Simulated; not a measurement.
# From spin parameters to the magnetic ion

The database entry behind the starting cell differs from later determinations by our own check (old inner coordinates), so it need not match the best structure at ambient conditions.

A crystal has the composition MClO, where M is a 3d element. A calculation (PBE+U, spin-orbit coupling in second variation) gives:

```
S                                : 1/2
g, averaged over the cell's ions : 1.9528, 1.9549, 1.9618
moment in its sphere             : 0.68 μB
```

**Question.** Which ion is it, and why?

The crystal is TiClO, space group Pmmn. The spin sits on Ti, with 4 O + 2 Cl at 1.95 to 2.32 Å round it. With the usual charges of the other elements M must be +3. The high-spin ion of that charge with S = 1/2 in this row is Ti³⁺ d¹. Low-spin ions are left aside. The shift is negative: in a shell less than half full the orbital moment opposes the spin.

The run (SCF, magnetic anisotropy and fields at the nuclei, PBE+U, spin-polarised, TiClO, 6 atoms, k-mesh 5×5×3, cutoff 420 eV) took 1.8 min on 2 threads of Arm Neoverse N1, shared host.

[Logs are printed without paths, hosts, clocks, repeated set-up lines and the standing remarks that a program may print on its own settings, such as how far it seeks lower states.]

[Hosts, paths, dates, database ids (printed as entryN), source tags and the programs' standing remarks are cut or masked in the printed files.]
